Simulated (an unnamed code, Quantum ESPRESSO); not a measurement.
## CsI (Fm-3m): Raman and infrared activity

Wanted: vibrational spectra of CsI (Fm-3m) from linear and non-linear response.

Program: Quantum ESPRESSO 8.0 development, patched. Level of theory: DFT LDA, scalar-relativistic, plane waves, PseudoDojo norm-conserving pseudopotentials. Results are calculated unless marked as measured.

### 1. Starting point

It takes space group Fm-3m (No. 225, cubic). Conventional cell: a = 7.810 Å, b = 7.810 Å, c = 7.810 Å, α = 90.00°, β = 90.00°, γ = 90.00°. Nearest to Cs lie 6 I at 3.91 Å. Nearest to I lie 6 Cs at 3.91 Å. Farther neighbours and most contacts between anions are not listed.

Structure file:

```cif
data_structure
_symmetry_space_group_name_H-M 'Fm-3m'
_symmetry_Int_Tables_number 225
_cell_length_a 7.8102
_cell_length_b 7.8102
_cell_length_c 7.8102
_cell_angle_alpha 90.000
_cell_angle_beta 90.000
_cell_angle_gamma 90.000
_cell_volume 476.41
loop_
_atom_site_label
_atom_site_type_symbol
_atom_site_symmetry_multiplicity
_atom_site_Wyckoff_symbol
_atom_site_fract_x
_atom_site_fract_y
_atom_site_fract_z
_atom_site_occupancy
Cs1 Cs 4 a 0.00000 0.00000 0.00000 1
I1 I 4 b 0.00000 0.50000 0.00000 1
```

### 2. A probe with smearing

Before anything dear is run, a loose run with smearing shows whether this is a metal and how far the cell is from rest.

probe.in

```
&control
   calculation = 'scf'
   prefix = 'x'
   outdir = './tmp'
   pseudo_dir = './pseudo'
   tprnfor = .true.
   tstress = .true.
   verbosity = 'high'
/
&system
   ibrav = 2
   celldm(1) = 14.75906811
   nat = 2
   ntyp = 2
   ecutwfc = 70.0
   occupations = 'smearing'
   smearing = 'gaussian'
   degauss = 0.01
/
&electrons
   conv_thr = 1.0d-07
   mixing_beta = 0.7
   electron_maxstep = 100
/
ATOMIC_SPECIES
 Cs    132.9055  Cs.upf
 I     126.9045  I.upf
ATOMIC_POSITIONS crystal
 Cs     0.000000000   0.000000000   0.000000000
 I      0.500000000   0.500000000   0.500000000
K_POINTS automatic
 4 4 4 0 0 0
```

The run is started by

```sh
$ OMP_NUM_THREADS=1 mpirun -n 2 pw.x -nk 2 -in probe.in > probe.out
```

The program printed:

```text
[banners, grids, parts of the stress and lines that vanish by symmetry left out]
Program PWSCF v.8.0dev
     bravais-lattice index     =            2
     lattice parameter (alat)  =      14.7591  a.u.
[...]
kinetic-energy cutoff     =      70.0000  Ry
     charge density cutoff     =     280.0000  Ry
     scf convergence threshold =      1.0E-07
[...]
Exchange-correlation= SLA-PW-NOGX-NOGC
                           (   1   4   0   0   0   0   0)
[...]
48 Sym. Ops., with inversion, found
[...]
(     0          1          0      )
                  (     0          0          1      )
[...]
(  0.0000000  1.0000000  0.0000000 )
                  (  0.0000000  0.0000000  1.0000000 )
[...]
(     1          0         -1      )
                  (     0          0         -1      )
[...]
(     0          1         -1      )
                  (     0          1          0      )
[...]
( -1.0000000  0.0000000  0.0000000 )
                  (  0.0000000  1.0000000  0.0000000 )
[...]
number of k points=     8  Gaussian smearing, width (Ry)=  0.0100
[...]
c_bands:  1 eigenvalues not converged
[...]
End of self-consistent calculation
[...]
the Fermi energy is     1.9561 ev
!    total energy              =     -73.12927682 Ry
[...]
convergence has been achieved in   6 iterations
[...]
atom    1 type  1   force =     0.00000000    0.00000000   -0.00000000
     atom    2 type  2   force =     0.00000000    0.00000000   -0.00000000
[...]
Total force =     0.000000     Total SCF correction =     0.000000
[...]
total   stress  (Ry/bohr**3)                   (kbar)     P=      -12.85
[...]
XML data file, charge density, pseudopotentials, collected wavefunctions

   JOB DONE.
```

It took 14 s on 2 MPI ranks of Intel Xeon Platinum 8375C at 2.90GHz (Ice Lake), shared host.

Read from the output:

```yaml
volume_per_atom: 59.55 Å³
pressure: -1.285 GPa
gap_on_the_k_mesh: 3.537 eV
```

A gap of 3.5 eV opens on this mesh, so the crystal is taken as an insulator; the start stands at -1.3 GPa.

### 3. Relaxation

The relaxation runs at a cutoff a fifth above that of the response, since stress converges more slowly with the basis than frequencies do. Forces and stress are brought to rest with tight thresholds.

relax.in

```
&control
   calculation = 'vc-relax'
   prefix = 'x'
   outdir = './tmp'
   pseudo_dir = './pseudo'
   tprnfor = .true.
   tstress = .true.
   forc_conv_thr = 2.0d-05
   etot_conv_thr = 1.0d-07
   nstep = 40
/
&system
   ibrav = 2
   celldm(1) = 14.75906811
   nat = 2
   ntyp = 2
   ecutwfc = 84
   occupations = 'fixed'
   nbnd = 10
/
&electrons
   conv_thr = 1.0d-11
   mixing_beta = 0.7
   electron_maxstep = 100
/
&ions
/
&cell
   press_conv_thr = 0.2
/
ATOMIC_SPECIES
 Cs    132.9055  Cs.upf
 I     126.9045  I.upf
ATOMIC_POSITIONS crystal
 Cs     0.000000000   0.000000000   0.000000000
 I      0.500000000   0.500000000   0.500000000
K_POINTS automatic
 4 4 4 0 0 0
```

The run is started by

```sh
$ OMP_NUM_THREADS=1 mpirun -n 2 pw.x -nk 2 -in relax.in > relax.out
```

The program printed:

```text
[banners, grids, parts of the stress and lines that vanish by symmetry left out]
[banner, memory and clock lines left out]
Program PWSCF v.8.0dev

[...]
kinetic-energy cutoff     =      84.0000  Ry
     charge density cutoff     =     336.0000  Ry
     scf convergence threshold =      1.0E-11
[...]
energy convergence thresh.=      1.0E-07
     force convergence thresh. =      2.0E-05
     press convergence thresh. =      2.0E-01
     Exchange-correlation= SLA-PW-NOGX-NOGC
                           (   1   4   0   0   0   0   0)
[...]
48 Sym. Ops., with inversion, found
[...]
number of k points=     8
[...]
c_bands: 1 eigenvalues not converged on the other pools
[...]
End of self-consistent calculation
[...]
highest occupied, lowest unoccupied level (ev):     0.8368    4.3740
!    total energy              =     -73.12929966 Ry
[...]
convergence has been achieved in  10 iterations
[...]
atom    1 type  1   force =     0.00000000    0.00000000    0.00000000
     atom    2 type  2   force =     0.00000000    0.00000000    0.00000000
     Total force =     0.000000     Total SCF correction =     0.000000
[...]
total   stress  (Ry/bohr**3)                   (kbar)     P=      -12.86
[...]
number of bfgs steps    =   0
[...]
CELL_PARAMETERS (alat= 14.75906811)
[...]
ATOMIC_POSITIONS (crystal)
Cs               0.0000000000        0.0000000000        0.0000000000
I                0.5000000000        0.5000000000        0.5000000000
[...]
New effective cutoffs (rho, wfc):  336.94   84.33
[...]
End of self-consistent calculation
[...]
highest occupied, lowest unoccupied level (ev):     0.8775    4.4273
!    total energy              =     -73.12975250 Ry
[...]
convergence has been achieved in   7 iterations
[...]
atom    1 type  1   force =    -0.00000000   -0.00000000   -0.00000000
     atom    2 type  2   force =     0.00000000    0.00000000    0.00000000
     Total force =     0.000000     Total SCF correction =     0.000000
[...]
total   stress  (Ry/bohr**3)                   (kbar)     P=      -12.47
[...]
number of bfgs steps    =   1
[...]
WARNING: bfgs curvature condition failed, Theta= 0.829
[...]
CELL_PARAMETERS (alat= 14.75906811)
[...]
ATOMIC_POSITIONS (crystal)
Cs               0.0000000000       -0.0000000000        0.0000000000
I                0.5000000000        0.5000000000        0.5000000000
[...]
New effective cutoffs (rho, wfc):  339.16   84.88
[...]
End of self-consistent calculation
[...]
highest occupied, lowest unoccupied level (ev):     0.9394    4.5083
!    total energy              =     -73.13040133 Ry
[...]
convergence has been achieved in   9 iterations
[...]
atom    1 type  1   force =     0.00000000    0.00000000    0.00000000
     atom    2 type  2   force =    -0.00000000   -0.00000000    0.00000000
     Total force =     0.000000     Total SCF correction =     0.000000
[...]
total   stress  (Ry/bohr**3)                   (kbar)     P=      -11.85
[...]
number of bfgs steps    =   2
[...]
WARNING: bfgs curvature condition failed, Theta= 0.975
[...]
CELL_PARAMETERS (alat= 14.75906811)
[...]
ATOMIC_POSITIONS (crystal)
[...]
convergence has been achieved in   9 iterations
[...]
atom    1 type  1   force =    -0.00000000   -0.00000000    0.00000000
     atom    2 type  2   force =    -0.00000000   -0.00000000    0.00000000
     Total force =     0.000000     Total SCF correction =     0.000000
[...]
total   stress  (Ry/bohr**3)                   (kbar)     P=       -9.12
[...]
number of bfgs steps    =   4
[...]
CELL_PARAMETERS (alat= 14.75906811)
[...]
ATOMIC_POSITIONS (crystal)
[...]
New effective cutoffs (rho, wfc):  355.67   89.01
[...]
highest occupied, lowest unoccupied level (ev):     1.4120    5.1271
!    total energy              =     -73.13380007 Ry
[...]
convergence has been achieved in   9 iterations
[...]
atom    1 type  1   force =     0.00000000    0.00000000    0.00000000
     atom    2 type  2   force =    -0.00000000   -0.00000000    0.00000000
     Total force =     0.000000     Total SCF correction =     0.000000
[...]
total   stress  (Ry/bohr**3)                   (kbar)     P=       -6.03
[...]
number of bfgs steps    =   5
[...]
CELL_PARAMETERS (alat= 14.75906811)
[...]
ATOMIC_POSITIONS (crystal)
[...]
New effective cutoffs (rho, wfc):  368.15   92.14
[...]
highest occupied, lowest unoccupied level (ev):     1.7847    5.6145
!    total energy              =     -73.13460441 Ry
[...]
convergence has been achieved in   9 iterations
[...]
atom    1 type  1   force =    -0.00000000   -0.00000000   -0.00000000
     atom    2 type  2   force =     0.00000000    0.00000000   -0.00000000
     Total force =     0.000000     Total SCF correction =     0.000000
[...]
total   stress  (Ry/bohr**3)                   (kbar)     P=       -0.01
[...]
number of bfgs steps    =   6
[...]
CELL_PARAMETERS (alat= 14.75906811)
[...]
ATOMIC_POSITIONS (crystal)
[...]
New effective cutoffs (rho, wfc):  368.17   92.14
[...]
End of self-consistent calculation
[...]
highest occupied, lowest unoccupied level (ev):     1.7853    5.6153
!    total energy              =     -73.13460441 Ry
[...]
convergence has been achieved in   4 iterations
[...]
atom    1 type  1   force =     0.00000000   -0.00000000    0.00000000
     atom    2 type  2   force =     0.00000000    0.00000000   -0.00000000
     Total force =     0.000000     Total SCF correction =     0.000000
[...]
total   stress  (Ry/bohr**3)                   (kbar)     P=        0.00
[...]
bfgs converged in   8 scf cycles and   7 bfgs steps
[...]
End of BFGS Geometry Optimization
     Final enthalpy           =     -73.1346044134 Ry
     File ./tmp/x.bfgs deleted, as requested
[...]
CELL_PARAMETERS (alat= 14.75906811)
[...]
ATOMIC_POSITIONS (crystal)
Cs               0.0000000000       -0.0000000000       -0.0000000000
I                0.5000000000        0.5000000000        0.5000000000
[...]
Final scf calculation at the relaxed structure.
[...]
kinetic-energy cutoff     =      84.0000  Ry
     charge density cutoff     =     336.0000  Ry
     scf convergence threshold =      1.0E-13
[...]
press convergence thresh. =      2.0E-01
     Exchange-correlation= SLA-PW-NOGX-NOGC
                           (   1   4   0   0   0   0   0)
[...]
48 Sym. Ops., with inversion, found
[...]
number of k points=     8
[...]
End of self-consistent calculation
[...]
highest occupied, lowest unoccupied level (ev):     1.7853    5.6153
!    total energy              =     -73.13458831 Ry
[...]
convergence has been achieved in  10 iterations
[...]
atom    1 type  1   force =     0.00000000    0.00000000    0.00000000
     atom    2 type  2   force =     0.00000000    0.00000000   -0.00000000
     Total force =     0.000000     Total SCF correction =     0.000000
[...]
total   stress  (Ry/bohr**3)                   (kbar)     P=       -0.01
[...]
XML data file, charge density, pseudopotentials, collected wavefunctions
```

Run time: 1.9 min. Hardware: 2 MPI ranks; 3.9 min of CPU time.

The steps of the relaxation:

| step | energy less that of the first step (eV) | largest force (eV/Å) | pressure (GPa) | volume (Å³) |
| --- | --- | --- | --- | --- |
| 1 | 0.0000 | 0.0000 | -1.29 | 119.10 |
| 2 | -0.0062 | 0.0000 | -1.25 | 118.32 |
| 3 | -0.0150 | 0.0000 | -1.19 | 117.16 |
| 4 | -0.0272 | 0.0000 | -1.08 | 115.43 |
| 5 | -0.0433 | 0.0000 | -0.91 | 112.87 |
| 6 | -0.0612 | 0.0000 | -0.60 | 109.10 |
| 7 | -0.0722 | 0.0000 | 0.00 | 103.60 |
| 8 | -0.0722 | 0.0000 | 0.00 | 103.59 |
| 9 | -0.0720 | 0.0000 | 0.00 | 103.59 |

| conventional cell, symmetrised | before | after | change |
| --- | --- | --- | --- |
| a (Å) | 7.810 | 7.455 | -4.5 % |
| b (Å) | 7.810 | 7.455 | -4.5 % |
| c (Å) | 7.810 | 7.455 | -4.5 % |
| volume (Å³/atom) | 59.55 | 51.80 | -13.0 % |

Final coordinates:

```
Cs I
1.0
    -3.72761    0.00000    3.72761
     0.00000    3.72761    3.72761
    -3.72761    3.72761    0.00000
Cs I
1 1
Direct
  0.00000 0.00000 0.00000
  0.50000 0.50000 0.50000
```

The last row of the table of steps is pw.x's closing run on a basis chosen anew for the final cell, so its energy can jump.

Read from the output:

```yaml
volume_per_atom: 51.80 Å³
pressure: -0.001 GPa
gap_on_the_k_mesh: 3.83 eV
```

The volume changes by -13.0 % from the cell with which this run began.

### 4. Self-consistent run for the response

Perturbation theory inherits every error of the wavefunctions, so the threshold is set near the limit of the arithmetic. With a gap, occupations are fixed, which also allows the response to an electric field.

scf.in

```
&control
   calculation = 'scf'
   prefix = 'x'
   outdir = './tmp'
   pseudo_dir = './pseudo'
   tprnfor = .true.
   tstress = .true.
/
&system
   ibrav = 2
   celldm(1) = 14.08831711
   nat = 2
   ntyp = 2
   ecutwfc = 70.0
   occupations = 'fixed'
   nbnd = 10
/
&electrons
   conv_thr = 1.0d-12
   mixing_beta = 0.7
   electron_maxstep = 100
/
ATOMIC_SPECIES
 Cs    132.9055  Cs.upf
 I     126.9045  I.upf
ATOMIC_POSITIONS crystal
 Cs     0.000000000   0.000000000   0.000000000
 I      0.500000000   0.500000000   0.500000000
K_POINTS automatic
 4 4 4 0 0 0
```

The run is started by

```sh
$ OMP_NUM_THREADS=1 mpirun -n 2 pw.x -nk 2 -in scf.in > scf.out
```

The program printed:

```text
[banners, grids, parts of the stress and lines that vanish by symmetry left out]
[banner, memory and clock lines left out]
Program PWSCF v.8.0dev

[...]
kinetic-energy cutoff     =      70.0000  Ry
     charge density cutoff     =     280.0000  Ry
     scf convergence threshold =      1.0E-12
[...]
Exchange-correlation= SLA-PW-NOGX-NOGC
                           (   1   4   0   0   0   0   0)
[...]
48 Sym. Ops., with inversion, found
[...]
number of k points=     8
[...]
End of self-consistent calculation
[...]
highest occupied, lowest unoccupied level (ev):     1.7853    5.6153
!    total energy              =     -73.13456356 Ry
[...]
convergence has been achieved in  10 iterations
[...]
atom    1 type  1   force =     0.00000000    0.00000000    0.00000000
     atom    2 type  2   force =    -0.00000000   -0.00000000   -0.00000000
     Total force =     0.000000     Total SCF correction =     0.000000
[...]
total   stress  (Ry/bohr**3)                   (kbar)     P=       -0.03
[...]
XML data file, charge density, pseudopotentials, collected wavefunctions
```

Run time: 11 s. Hardware: 2 MPI ranks.

Numbers from this step:

* pressure: -0.003000 GPa

The cell stands at -0.0030 GPa, close enough for phonons.

(Continued in part 2 of 3.)

[Host names and launcher messages were left out of these logs when they were recorded.]

[Logs are printed without paths, hosts, clocks, repeated set-up lines and the standing remarks that a program may print on its own settings, such as how far it seeks lower states.]

[Hosts, paths, dates, database ids (printed as entryN), source tags and the programs' standing remarks are cut or masked in the printed files.]
